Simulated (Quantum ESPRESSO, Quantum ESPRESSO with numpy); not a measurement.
# What limits the mobility in RbCl

Estimate the carrier mobilities of RbCl from masses, dielectric constants, phonons and deformation potentials. The cell was relaxed beforehand at this level; its volume lies 11.1 % under that of the starting entry.

Calculated with Quantum ESPRESSO 7.5; DFT LDA, scalar-relativistic, plane waves, PseudoDojo stringent norm-conserving pseudopotentials.

**1. Starting point**

The structure is cubic, space group Pm-3m (No. 221). The conventional cell has a = 3.785 Å, b = 3.785 Å, c = 3.785 Å, α = 90.00°, β = 90.00°, γ = 90.00°. Nearest to Rb lie 8 Cl at 3.28 Å. Nearest to Cl lie 8 Rb at 3.28 Å. Farther neighbours and most contacts between anions are not listed.

Coordinates:

```cif
data_structure
_symmetry_space_group_name_H-M 'Pm-3m'
_symmetry_Int_Tables_number 221
_cell_length_a 3.7849
_cell_length_b 3.7849
_cell_length_c 3.7849
_cell_angle_alpha 90.000
_cell_angle_beta 90.000
_cell_angle_gamma 90.000
_cell_volume 54.22
loop_
_atom_site_label
_atom_site_type_symbol
_atom_site_symmetry_multiplicity
_atom_site_Wyckoff_symbol
_atom_site_fract_x
_atom_site_fract_y
_atom_site_fract_z
_atom_site_occupancy
Rb1 Rb 1 a 0.00000 0.00000 0.00000 1
Cl1 Cl 1 b 0.50000 0.50000 0.50000 1
```

**2. Ground state**

The self-consistent density of the unstrained cell, on which its band runs build.

Contents of scf.in:

```
 &control
    calculation='scf',
    prefix='x',
    outdir='./tmp',
    pseudo_dir='./pseudo',
    tprnfor=.true.,
    tstress=.true.,
 /
 &system
    ibrav=0,
    nat=2,
    ntyp=2,
    ecutwfc=56.0,
    occupations='fixed',
    nbnd=10,
 /
 &electrons
    conv_thr=1.0d-12,
    mixing_beta=0.7,
    electron_maxstep=100,
 /
ATOMIC_SPECIES
 Rb     85.4678  Rb.upf
 Cl     35.4500  Cl.upf
CELL_PARAMETERS angstrom
     3.784861856    0.000000000    0.000000000
     0.000000000    3.784861856    0.000000000
     0.000000000    0.000000000    3.784861856
ATOMIC_POSITIONS crystal
 Rb     0.000000000   0.000000000   0.000000000
 Cl     0.500000000   0.500000000   0.500000000
K_POINTS automatic
 6 6 6 0 0 0
```

On the command line:

```
$ OMP_NUM_THREADS=1 mpirun -n 4 pw.x -nk 4 -in scf.in > scf.out
```

Log:

```text
Program PWSCF v.7.5

     This program is part of the open-source Quantum ESPRESSO suite
     for quantum simulation of materials; please cite
         "P. Giannozzi et al., J. Phys.:Condens. Matter 21 395502 (2009);
         "P. Giannozzi et al., J. Phys.:Condens. Matter 29 465901 (2017);
         "P. Giannozzi et al., J. Chem. Phys. 152 154105 (2020);
     in publications or presentations arising from this work. More details at

     Message from routine setup:
[...]
Total force =     0.000000     Total SCF correction =     0.000000

     Computing stress (Cartesian axis) and pressure

          total   stress  (Ry/bohr**3)                   (kbar)     P=       -0.19
  -0.00000131   0.00000000   0.00000000           -0.19        0.00        0.00
   0.00000000  -0.00000131   0.00000000            0.00       -0.19        0.00
   0.00000000   0.00000000  -0.00000131            0.00        0.00       -0.19

     Writing all to output data dir ./tmp/x.save/ :
     XML data file, charge density, pseudopotentials, collected wavefunctions

   JOB DONE.
[key lines of the parts left out:]
!    total energy              =     -87.30499200 Ry
convergence has been achieved in  10 iterations
```

Wall time 2.6 s (4 MPI ranks of Arm Neoverse V2, shared host); peak memory 0.08 GiB.

Numbers from this step:

* free energy: -1187.8449 eV
* energy per atom: -593.9225 eV
* volume per atom: 27.11 Å³
* pressure: -0.019 GPa
* gap on the ground-state mesh: 5.101 eV

At this level the gap is 5.10 eV on the k-mesh of the self-consistent run, which can miss the band edges.

**3. Curvature at the band edges**

Central differences along 13 directions give the curvature at each extremum. Two step lengths are used, which the caption names.

Contents of bands.in:

```
 &control
  verbosity = 'high'
    calculation='bands',
    prefix='x',
    outdir='./tmp',
    pseudo_dir='./pseudo',
 /
 &system
  nbnd = 16
    ibrav=0,
    nat=2,
    ntyp=2,
    ecutwfc=56.0,
    occupations='fixed',
 /
 &electrons
  diago_full_acc = .true.
  diago_thr_init = 1.0d-9
    conv_thr=1.0d-12,
    mixing_beta=0.7,
    electron_maxstep=100,
 /
ATOMIC_SPECIES
 Rb     85.4678  Rb.upf
 Cl     35.4500  Cl.upf
CELL_PARAMETERS angstrom
     3.784861856    0.000000000    0.000000000
     0.000000000    3.784861856    0.000000000
     0.000000000    0.000000000    3.784861856
ATOMIC_POSITIONS crystal
 Rb     0.000000000   0.000000000   0.000000000
 Cl     0.500000000   0.500000000   0.500000000
K_POINTS crystal
 212
   0.000000000  0.000000000  0.000000000 1
   0.004819036  0.000000000  0.000000000 1
   0.000000000  0.004819036  0.000000000 1
   0.000000000  0.000000000  0.004819036 1
   0.003407573  0.003407573  0.000000000 1
   0.003407573 -0.003407573  0.000000000 1
   0.003407573  0.000000000  0.003407573 1
   0.003407573  0.000000000 -0.003407573 1
      [... 204 more points cut here ...]
```

On the command line:

```
$ OMP_NUM_THREADS=1 mpirun -n 4 pw.x -nk 4 -in bands.in > bands.out
```

Log:

```text
[banner, memory and clock lines left out]
Program PWSCF v.7.5

     Atomic positions and unit cell read from directory:
     ./tmp/x.save/

     Message from routine setup:
     using ibrav=0 with symmetry is DISCOURAGED, use correct ibrav instead

     G-vector sticks info

     bravais-lattice index     =            0
     lattice parameter (alat)  =       7.1524  a.u.
     unit-cell volume          =     365.8868 (a.u.)^3
     number of atoms/cell      =            2
     number of atomic types    =            2
     number of electrons       =        16.00
[...]
k = 0.0048 0.0000 0.0000 (  2553 PWs)   bands (ev):

   -20.8753  -9.0756  -4.7370  -4.7369  -4.7369   3.3663   3.3668   3.3668
[...]
k = 0.0000 0.0048 0.0000 (  2553 PWs)   bands (ev):

[...]
k = 0.0000 0.0000 0.0048 (  2553 PWs)   bands (ev):

[...]
[... levels at further points cut ...]
          k = 0.0104-0.0104-0.0104 (  2553 PWs)   bands (ev):

   -20.8751  -9.0758  -4.7376  -4.7376  -4.7359   3.3608   3.3652   3.3652
     8.5511   9.2510   9.2510  14.6411  14.6411  14.6540  17.5863  17.5863

     XML data file, pseudopotentials, collected wavefunctions
```

Run time: 16 s. Hardware: 4 MPI ranks; peak memory 0.08 GiB.

Numbers from this step:

```
gap                             : 5.101 eV
least direct gap at the extrema : 5.174 eV
```

Principal masses from central differences at 0.008 and 0.03 1/Å; none where several bands meet, where no mass tensor could be fitted or where the gap at the point is too small for a parabola; 0.04 and 0.08 1/Å away from Γ, extrapolated to zero step, since the plane-wave count jumps with k. Band extrema:

| band | point | k1 | k2 | k3 | valleys in the zone | degeneracy | E - E_VBM (eV) | direct gap there (eV) | m1 (m_e) | m2 (m_e) | m3 (m_e) | DOS mass of one valley (m_e) | conductivity mass (m_e) | non-parabolicity (1/eV) |
| --- | --- | --- | --- | --- | --- | --- | --- | --- | --- | --- | --- | --- | --- | --- |
| conduction | Γ | 0 | 0 | 0 | 1 | 1 | 5.101 | 5.174 | 0.336 | 0.336 | 0.336 | 0.336 | 0.336 | - |
| conduction | M | 0 | -0.5 | -0.5 | 3 | 1 | 5.944 | 5.944 | 0.378 | 0.603 | 0.603 | 0.516 | 0.503 | - |
| valence | M | 0 | -0.5 | -0.5 | 3 | 1 | 0 | 5.944 | 0.515 | 3.67 | 3.67 | 1.91 | 1.21 | - |
| valence | Γ | 0 | 0 | 0 | 1 | 3 | -0.0728 | 5.174 | - | - | - | - | - | - |

The refined gap is 5.101 eV, within a few meV of the value on the ground-state mesh.

**4. Deformation potentials**

Levels of different cells share no zero. Differences between bands need none; single edges are taken against the potential at the nuclei and a deep semicore band.

This step: DFT LDA, scalar-relativistic, plane waves, PseudoDojo stringent norm-conserving pseudopotentials (Quantum ESPRESSO with numpy post-processing).

Numbers from this step:

* bulk modulus: 27.1 GPa
* conduction volume potential: -3.915 eV, from the deepest semicore band
* valence volume potential: 1.541 eV, from the deepest semicore band
* C11: 53 GPa
* C12: 14 GPa
* C44: 13.5 GPa
* effective acoustic potentials: 3.91 eV, electrons, as the scattering model takes them: the volume part, with a shear part where a uniaxial potential or b and d were obtained; below cubic symmetry the r.m.s. over the strain directions that were run, each counted once
* volume deformation potential of the gap: -5.456 eV, dE_gap/dlnV
* pressure coefficient of the gap: 201.6 meV/GPa

Central differences at +-0.01; hydro per unit volume strain; trig: xy = yz = xz; mean over a degenerate set; potential at the nuclei: smooth potential under a Gaussian of 0.2 Å, mean over atoms; neither reference gives absolute potentials. Deformation, by row:

| strain | band | point | kx (Å⁻¹) | ky (Å⁻¹) | kz (Å⁻¹) | dE/d(strain), from the electrostatic potential at the nuclei (eV) | the same from the deepest semicore band (eV) | lowest branch less the mean (eV) | highest branch less the mean (eV) |
| --- | --- | --- | --- | --- | --- | --- | --- | --- | --- |
| hydro | conduction | Γ | 0 | 0 | 0 | -4.651 | -3.915 | - | - |
| hydro | valence | M | 0 | -0.83 | -0.83 | 0.805 | 1.541 | - | - |
| zz | conduction | Γ | 0 | 0 | 0 | -4.639 | -3.9 | - | - |
| zz | valence | M | 0 | -0.83 | -0.83 | 2.355 | 3.094 | - | - |
| zz | valence | M | -0.83 | -0.83 | 0 | -2.307 | -1.568 | - | - |
| trig | conduction | Γ | 0 | 0 | 0 | 0.036 | 0.034 | - | - |
| trig | valence | M | 0 | -0.83 | -0.83 | -0.011 | -0.013 | - | - |

One per cent more volume, by uniform scaling, moves the gap of 5.10 eV by -55 meV.

**5. Linear response at Γ**

Polar scattering is set by the two dielectric constants and the longitudinal optical modes, which linear response at the zone centre gives.

This step: DFT LDA, scalar-relativistic, plane waves, PseudoDojo stringent norm-conserving pseudopotentials (Quantum ESPRESSO 7.5).

Contents of ph.in:

```
phonons
 &inputph
    prefix='x',
    outdir='./tmp',
    fildyn='g.dyn',
    tr2_ph=1.0d-16,
    epsil=.true.,
 /
0.000000000 0.000000000 0.000000000
```

scf.in is that of step 2.

On the command line:

```
$ OMP_NUM_THREADS=1 mpirun -n 4 ph.x -nk 4 -in ph.in > ph.out
```

Log:

```text
[banner, memory and clock lines left out]
Program PHONON v.7.5

     ./tmp/x.save/

     IMPORTANT: XC functional enforced from input :
     Exchange-correlation= PW
                           (   1   4   0   0   0   0   0)
     Any further DFT definition will be discarded
     Please, verify this is what you really want

     G-vector sticks info

     Reading collected, re-writing distributed wavefunctions in ./tmp/

     Number and degeneracy of irreps per q-point
       N         xq(1)         xq(2)         xq(3)   N irreps
[...]
freq (    1) =       0.133947 [THz] =       4.468004 [cm-1]
     freq (    2) =       0.133947 [THz] =       4.468004 [cm-1]
     freq (    3) =       0.133947 [THz] =       4.468004 [cm-1]
     freq (    4) =       3.601268 [THz] =     120.125384 [cm-1]
     freq (    5) =       3.601268 [THz] =     120.125384 [cm-1]
     freq (    6) =       3.601268 [THz] =     120.125384 [cm-1]
 **************************************************************************

     Mode symmetry, O_h (m-3m)  point group:

     freq (   1-   3) =          4.5  [cm-1]   --> T_1u G_15  G_4- I
     freq (   4-   6) =        120.1  [cm-1]   --> T_1u G_15  G_4- I
```

Elapsed: 28 s, on 4 MPI ranks; peak memory 0.3 GiB; 1.8 min of CPU time.

Numbers from this step:

```
Γ frequencies : 4.47, 4.47, 4.47, 120.1, 120.1, 120.1 cm⁻¹ (negative: imaginary), no sum rule, no LO-TO term
Γ symmetry    : T_1u G_15 G_4- I, T_1u G_15 G_4- I, T_1u G_15 G_4- I, T_1u G_15 G_4- I, T_1u G_15 G_4- I, T_1u G_15 G_4- I
```

ε∞:

```
2.91 0.00 0.00
0.00 2.91 0.00
0.00 0.00 2.91
```

Born charge (rows field, columns displacement), before the sum rule (e), principal values of the symmetric part by kind of site:

| atom | atoms with these values | low | middle | high | mean |
| --- | --- | --- | --- | --- | --- |
| Rb1 | 1 | 1.23 | 1.23 | 1.23 | 1.23 |
| Cl2 | 1 | -1.24 | -1.24 | -1.24 | -1.24 |

In full for Rb1:

```
1.23 0.00 0.00
0.00 1.23 0.00
0.00 0.00 1.23
```

Normalised displacements of the dynamical-matrix file; no sum rule. Modes at Γ, with each element's share of the kinetic energy:

| mode | frequency (cm⁻¹) | symmetry | Rb % | Cl % |
| --- | --- | --- | --- | --- |
| 1 | 4.5 | T_1u G_15 G_4- I | 71 | 29 |
| 2 | 4.5 | T_1u G_15 G_4- I | 71 | 29 |
| 3 | 4.5 | T_1u G_15 G_4- I | 71 | 29 |
| 4 | 120.1 | T_1u G_15 G_4- I | 29 | 71 |
| 5 | 120.1 | T_1u G_15 G_4- I | 29 | 71 |
| 6 | 120.1 | T_1u G_15 G_4- I | 29 | 71 |

Displacements in mode 5 (120.1 cm⁻¹), the largest set to 1:
```
Rb1  0.00  0.00 -0.41
Cl2  0.00  0.00  1.00
```

The ε∞ is isotropic, 2.91. Mean Born charge (rows field, columns displacement), before the sum rule: Rb1 1.23, Cl2 -1.24 e.

**6. dynmat.x**

The dynamical matrix is diagonalised with the sum rule, and the modes' dipoles give the ionic part of the static constant.

Contents of dynmat.in:

```
 &input
    fildyn='g.dyn',
    asr='simple',
    fileig='dynmat.eig',
    lperm=.true.,
 /
```

On the command line:

```
$ dynmat.x -in dynmat.in > dynmat.out
```

Log:

```text
[banner, memory and clock lines left out]
Program DYNMAT v.7.5

     Reading Dynamical Matrix from file g.dyn
     ...Force constants read
     ...epsilon and Z* read
     A direction for q was not specified:TO-LO splitting will be absent

     Polarizability (A^3 units)
     multiply by 0.611212 for Clausius-Mossotti correction
         8.233459    0.000000    0.000000
         0.000000    8.233459    0.000000
         0.000000    0.000000    8.233459

     IR activities are in (D/A)^2/amu units

# mode   [cm-1]    [THz]      IR
    1     -0.00   -0.0000    0.0000
    2     -0.00   -0.0000    0.0000
    3      0.00    0.0000    0.0000
    4    120.00    3.5975    1.4054
    5    120.00    3.5975    1.4054
    6    120.00    3.5975    1.4054

Electronic dielectric permittivity tensor (relative, adimensional)
[...]
... with zone-center polar mode contributions
[...]
0.000000    6.747575    0.000000
         0.000000    0.000000    6.747575
```

The job ended after 0.47 s (1 thread; peak memory 0.3 GiB).

This step gave:

```yaml
frequencies: 0, 0, 0, 120, 120, 120 cm⁻¹
```

Unit eigenvectors of the mass-weighted matrix after the sum rule; no LO-TO term. The modes at Γ (shares of kinetic energy by element, %):

| mode | frequency (cm⁻¹) | symmetry | Rb % | Cl % |
| --- | --- | --- | --- | --- |
| 1 | 0.0 | T_1u G_15 G_4- I | 71 | 29 |
| 2 | 0.0 | T_1u G_15 G_4- I | 71 | 29 |
| 3 | 0.0 | T_1u G_15 G_4- I | 71 | 29 |
| 4 | 120.0 | T_1u G_15 G_4- I | 29 | 71 |
| 5 | 120.0 | T_1u G_15 G_4- I | 29 | 71 |
| 6 | 120.0 | T_1u G_15 G_4- I | 29 | 71 |

Each mode apart, no LO-TO term. Lines of the infrared spectrum (strongest = 100):

| position (cm⁻¹) | lines merged | label | IR intensity, relative |
| --- | --- | --- | --- |
| 120 | 3 | T_1u G_15 G_4- I | 100 |

ε₀ (ions relaxed, fixed cell):

```
6.75 0.00 0.00
0.00 6.75 0.00
0.00 0.00 6.75
```

The highest mode in this list at Γ, 120.0 cm⁻¹, is mostly motion of Cl (71 % of the kinetic energy). The strongest infrared line lies at 120 cm⁻¹ (T_1u G_15 G_4- I).

(Part 1 of 2 ends here.)

[Launcher and loader lines and one remark on files are left out of these logs.]

[Logs are printed without paths, hosts, clocks, repeated set-up lines and the standing remarks that a program may print on its own settings, such as how far it seeks lower states.]

[Hosts, paths, dates, database ids (printed as entryN), source tags and the programs' standing remarks are cut or masked in the printed files.]
